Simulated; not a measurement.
# C_O in MgO (Fm-3m), charge 0, part 2 of 2

How does the lattice of MgO (Fm-3m) respond to C_O at charge 0, and which states lie at the filling edge? The model is a cell of 54 host atoms with 1 O taken out and 1 C put in.

Plane-wave PAW DFT, r2SCAN; relaxation and single points of a defect supercell.

So far. Step 2 (Geometry, r2SCAN): After 80 cycles the residual stands at 0.50, against 0.96 at cycle 41 and a least value of 0.37. The cap of 80 cycles in the input ended the loop.

## Step 4: Single point

Level of this step: plane-wave PAW DFT, r2SCAN; single point of a neutral defect supercell on the structure relaxed with r2SCAN; PAW set soft_1.

Defect states can disperse in a cell of this size, so the energy is taken again at a 2×2×2 shifted mesh, on the relaxed structure. This run also reports how far each state near the gap is spread.

The sampling is now a 2×2×2 shifted mesh.

Input file q0.point/input.yaml:

```yaml
crystal:
  checkpoint: "../q0.relax_smeared.run"
  host: checkpoint
basis:
  ecutwfc: 500
  xc_grid: 2
hamiltonian:
  xc: r2scan
  pseudopotentials: { kind: paw, paw: { folder: soft_1 } }
kpoints:
  mp_grid: { grid: [2, 2, 2], shift: [0.5, 0.5, 0.5] }
scf:
  occupations: { method: fermi_dirac, width: 0.01 }
  max_iter: 80
output:
  forces: true
  eigenvalues: true
  charged_corrections:
    epsilon: 3.24
    static_epsilon: 10.37
    defect_position: [0.5, 0.5, 0.5]
  eigenstates: { localisation: true }
  populations: true
  band_densities: [{ bands: [v1, v1] }, { bands: [c1, c1] }]
  write_density: true
  write_potential: true
  volumetric_format: npy
checkpoint:
  read: "../q0.relax_smeared.run"
  write: "../q0.point.run"
  compress: false
  write_wavefunctions: false
  write_every: 100000
```

Launch:

```sh
$ dft run input.yaml --threads 4 --pin off --max-ram 15073MiB --backend cpu --events-out ev --progress --plain --runs-dir out
```

Numbers of over 12 decimals in the logs are rounded to 6 here.

The log of the run:

```text
[...]
crystal.checkpoint: the structure is that of <dir>, a `relax` run, at its step 7: its result, under r2scan at a charge of 0 e; 54 atoms read, 0 with a starting moment; crystal.structure_sha256 for this input is
[...]
Crystal: 54 atoms, lattice volume = 502.776 Å³
Basis set: ecut = 500 eV, 12675 PW (Γ), exchange–correlation on 144×144×144 points (8 copies of the dense FFT grid, shifted against one another)
Bands: 269, of which v1, the nominal top of the filled ones, is band 215 counted from 1 (214 counted from 0)
Symmetry: 1 space group operations
[...]
k-points: 4 of 8 (time reversal used)
[...]
Stability of the state it starts from, as read at its close in the unpolarized treatment: not read negative (Ritz values of 1 − χ₀K, real part plus size of imaginary part, from 1.0 to 1.1, by its mixing steps under no symmetry)
[...]
SCF iter  11: F=-67129.157170 eV  HF=-67129.157170 eV  |F-HF|=6.24e-9  |Δ(HF+E_count)|=   3.11e-8  Δρ=2.35e-6  dr2=1.91e-8  dr2_τ=1.07e-9  ethr=2.33e-11  ⟨swp⟩=6.0  Hψ=5675  notcnv=0
SCF 1 converged in 11 iterations: F = -67129.157170 eV  dr2 = 1.91e-8
[...]
SCF converged after 11 iterations
Free energy (F): -67129.157170 eV
[...]
Internal energy: -67129.144718 eV  (E = F + TS)
E sigma→0 (E₀):  -67129.150944 eV
Entropy (-TS):   -0.012452 eV (-0.231 meV/atom)
Fermi energy:    9.438288 eV
[...]
--- Forces (eV/Å), atoms counted from 1 ---
  atom   1  Mg    -0.00300785    -0.00047592    -0.00414488
  atom   2  O      0.00862643     0.00652612     0.00009860
  [... 13 atoms left out ...]
  atom  16  O     -0.00354082     0.00193112    -0.00551883
  [... 11 atoms left out ...]
  atom  28  C     -0.00000498     0.00673865     0.00156402
  atom  29  Mg     0.03030048     0.04723487    -0.02105533
  [... 2 atoms left out ...]
  atom  32  O     -0.00255020     0.00719023    -0.00391475
  atom  33  Mg     0.04049952    -0.01380598     0.04972230
  [... 1 atom left out ...]
  atom  35  Mg     0.02381647    -0.04999779    -0.03431286
  [... 8 atoms left out ...]
  atom  44  O      0.02006151     0.00018926    -0.01819605
  atom  45  Mg    -0.02422312     0.05455725     0.03420213
  [... 1 atom left out ...]
  atom  47  Mg    -0.04884907     0.00755937    -0.04884848
  [... 3 atoms left out ...]
  atom  51  Mg    -0.02798452    -0.04975342     0.00461835
  [... 3 atoms left out ...]
  max |Σ_I F_I| component: 4.48e-2 eV/Å
--- Band table (eV) ---
[...]
[... further k-points left out ...]
--- Löwdin populations: 54 sites ---
  site symbol       q [e]
     0     Mg      8.4329
     1      O      7.4240
  [... 13 atoms left out ...]
    15      O      7.3924
  [... 11 atoms left out ...]
    27      C      5.6438
    28     Mg      8.4455
  [... 2 atoms left out ...]
    31      O      7.3923
    32     Mg      8.4454
  [... 1 atom left out ...]
    34     Mg      8.4455
  [... 8 atoms left out ...]
    43      O      7.3955
    44     Mg      8.4456
  [... 1 atom left out ...]
    46     Mg      8.4454
  [... 3 atoms left out ...]
    50     Mg      8.4455
  [... 3 atoms left out ...]
  spilling = 0.008583 (of n_electrons = 430.000000)
--- Band densities, each state counted as filled ---
  window                                       electrons  max residual (eV)  cut levels
  bands: [v1, v1]                               2.000000             2.4e-6           0
  bands: [c1, c1]                               2.000000             2.0e-6           0
```

Run time: 82 s. Hardware: 4 threads of Arm Neoverse V1, shared host; peak memory 3.4 GiB.

Under r2SCAN at a 2×2×2 shifted mesh the largest force component on this structure is 0.05 eV/Å.

States next to the filling edge at the first k-point, on the run's own zero (eigenstates.tsv). The participation number counts the atoms that a state is spread over, of 54; bands count from 0.

```
spin  band  energy (eV)  occupation  participation  largest share on  share
both   208        7.199        2.00           29.5                O2   0.05
both   209        7.277        2.00           24.3                O2   0.07
both   210        7.278        2.00           24.1                O2   0.07
both   211        7.530        2.00           26.9                O8   0.05
both   212        7.532        2.00           26.8                O4   0.05
both   213        9.380        1.99            2.7               C28   0.60
both   214        9.510        0.00            2.8               C28   0.59
both   215        9.517        0.00            2.8               C28   0.59
both   216       13.984        0.00           52.8               O14   0.02
both   217       15.856        0.00           52.6                O2   0.02
both   218       16.465        0.00           50.9                O2   0.03
```

Löwdin populations of the atoms near the centre, and their excess over far atoms of the same element, which can also hold differences between inequivalent host sites (the log counts sites from 0):

```
atom  distance from the centre (Å)  electrons  excess
 C28                          0.01      5.644       -
Mg51                          2.15      8.446   0.010
Mg33                          2.16      8.445   0.010
Mg45                          2.16      8.446   0.010
Mg35                          2.16      8.445   0.010
Mg47                          2.17      8.445   0.010
Mg29                          2.17      8.446   0.010
 O32                          2.97      7.392  -0.033
```

Valence density in the ac plane at fractional y = 0.500, through the centre, with atoms of O and C within 0.45 Å of it. It is the smooth field of the valence electrons, not physical close to the nuclei.

Ten even steps from '0' (0.1 e/Å³) to '9' (7.3 e/Å³), each cell a mean:
```
0000000000000000000000000
0011100000111000000110000
0025410000146300001353100
0027951000159720000388300
0003752000025730000157410
0000221000001210000012210
0000000000000000000000000
0000000000000000000000000
0000000000000000000000000
0011000000010000000110000
0025410000111100000354100
0027941000112210000289400
0014851000012210000147510
0001221000001110000012210
0000000000000000000000000
0000000000000000000000000
0000000000000000000000000
0011000000011000000110000
0025410000144200000353100
0027941000159610000388300
0003762000027730000158410
0000221000002320000012210
0000000000000000000000000
0000000000000000000000000
```
Columns run along a (8.9 Å), rows up along c (8.9 Å). Atoms in or near the plane, at fractional coordinates: O at (0.17, 0.17), O at (0.16, 0.50), O at (0.17, 0.84), O at (0.50, 0.16), C at (0.50, 0.50), O at (0.50, 0.84), O at (0.83, 0.17), O at (0.84, 0.50), O at (0.83, 0.84).

Electrostatic potential energy in the ac plane at fractional y = 0.500, through the centre, with atoms of O and C within 0.45 Å of it. With pseudopotentials it is smooth inside the atoms' cores, unlike the true potential.

Ten even steps from '_' (-32 eV) to '@' (12 eV), each cell a mean:
```
@@@@@@@@@@@@@@@@@@@@@@@@@@@@@@@@@@@@@@@@@@@@@@@@@@
@@@@%%##%%@@@@@@@@@@@@**##@@@@@@@@@@@@####@@@@@@@@
@@@@++..::##@@@@@@@@##::..==@@@@@@@@%%--..--%%@@@@
@@@@++____::%%@@@@@@%%::____++@@@@@@@@==____--@@@@
@@@@%%==__..**@@@@@@@@**::..--@@@@@@@@%%::__::##@@
@@@@@@@@**==##@@@@@@@@@@##++**@@@@@@@@@@%%++++%%@@
@@@@@@@@@@@@@@@@@@@@@@@@@@@@@@@@@@@@@@@@@@@@@@@@@@
@@@@@@@@@@@@@@@@@@@@@@@@@@@@@@@@@@@@@@@@@@@@@@@@@@
@@@@@@@@@@@@@@@@@@@@@@@@@@@@@@@@@@@@@@@@@@@@@@@@@@
@@@@%%##@@@@@@@@@@@@%%##%%@@@@@@@@@@@@%%##@@@@@@@@
@@@@==..--##@@@@@@@@**....++@@@@@@@@@@==..--##@@@@
@@@@++____--%%@@@@@@##..____++@@@@@@@@==____--%%@@
@@@@%%--__..##@@@@@@@@++..__--@@@@@@@@%%::__..##@@
@@@@@@%%++==%%@@@@@@@@@@**==++@@@@@@@@@@%%++++%%@@
@@@@@@@@@@@@@@@@@@@@@@@@@@@@@@@@@@@@@@@@@@@@@@@@@@
@@@@@@@@@@@@@@@@@@@@@@@@@@@@@@@@@@@@@@@@@@@@@@@@@@
@@@@@@@@@@@@@@@@@@@@@@@@@@@@@@@@@@@@@@@@@@@@@@@@@@
@@@@%%##%%@@@@@@@@@@@@%%%%@@@@@@@@@@@@%%##@@@@@@@@
@@@@++..::##@@@@@@@@##::::**@@@@@@@@@@--..==%%@@@@
@@@@++____::%%@@@@@@##..__..**@@@@@@@@==____==@@@@
@@@@%%--__..**@@@@@@@@++..__--@@@@@@@@##::__::##@@
@@@@@@%%++==##@@@@@@@@@@**--++@@@@@@@@@@%%====%%@@
@@@@@@@@@@@@@@@@@@@@@@@@@@@@@@@@@@@@@@@@@@@@@@@@@@
@@@@@@@@@@@@@@@@@@@@@@@@@@@@@@@@@@@@@@@@@@@@@@@@@@
```
Columns run along a (8.9 Å; values clipped at the 3rd and 97th percentile), rows up along c (8.9 Å). Atoms in or near the plane, at fractional coordinates: O at (0.17, 0.17), O at (0.16, 0.50), O at (0.17, 0.84), O at (0.50, 0.16), C at (0.50, 0.50), O at (0.50, 0.84), O at (0.83, 0.17), O at (0.84, 0.50), O at (0.83, 0.84).

From the caveats of place-levels on the r2SCAN run of this state at a 2×2×2 shifted mesh, each cut to its opening words:

- charge 0: its alignment with the host at atomic sites is doubtful: the cell is too small to show whether the defect's potential has decayed: take a larger one

## Step 5: What came out

| Quantity | Value |
| --- | --- |
| charge | 0 |
| total moment | none, the run has no spin polarisation |
| energy over the lowest state of this charge, uncorrected | 1.13 eV |
| energy gained in the first finished relaxation of this state as set up | 1.03 eV, from the randomly displaced start |
| largest displacement from the ideal sites | 0.07 Å |
| neighbours of C28 | Mg 2.16, Mg 2.16, Mg 2.16, Mg 2.16, Mg 2.16, Mg 2.16 Å |
| move of C28 off its site | 0.00 Å |
| states at the filling edge | filled in part |

**Reading.** At charge 0 the cell relaxes by 1.03 eV from its start (a figure that depends in part on that start) in its first finished relaxation; after the last one (r2SCAN) atoms stand up to 0.07 Å from the ideal sites. place-levels (r2SCAN) holds charge 0 at 2 μB (lowest) and 0 μB (1.13 eV over the lowest), and puts (+1/0) at 1.80 eV and (0/−1) at 3.06 eV above the valence top, with a gap of 5.68 eV. Another run of this charge, with another spin or start, lies 1.13 eV lower under r2SCAN at a 2×2×2 shifted mesh, so this is not the ground state. The energy fell by 1.028 eV from the randomly displaced start; against the sites as typed, Mg47 ends farthest off, by 0.07 Å, once the mean shift is taken out. Under r2SCAN at a 2×2×2 shifted mesh, some levels at the filling edge are filled in part, under a smearing of 0.01 eV. Fixed occupations did not converge here, and a width of 0.01 eV did. What this leaves open: the images are only 8.9 Å apart; r2SCAN makes the gap too small and tends to spread out bound carriers.

[Logs are printed without paths, hosts, clocks, repeated set-up lines and the standing remarks that a program may print on its own settings, such as how far it seeks lower states.]

[Hosts, paths, dates, database ids (printed as entryN), source tags and the programs' standing remarks are cut or masked in the printed files.]

[A defect's name tells the site on which it was built; relaxed atoms can leave that site.]

[For some hosts the program warned that the k-mesh of the response run may be too coarse for force constants and the static dielectric constant; such warnings are not shown here.]
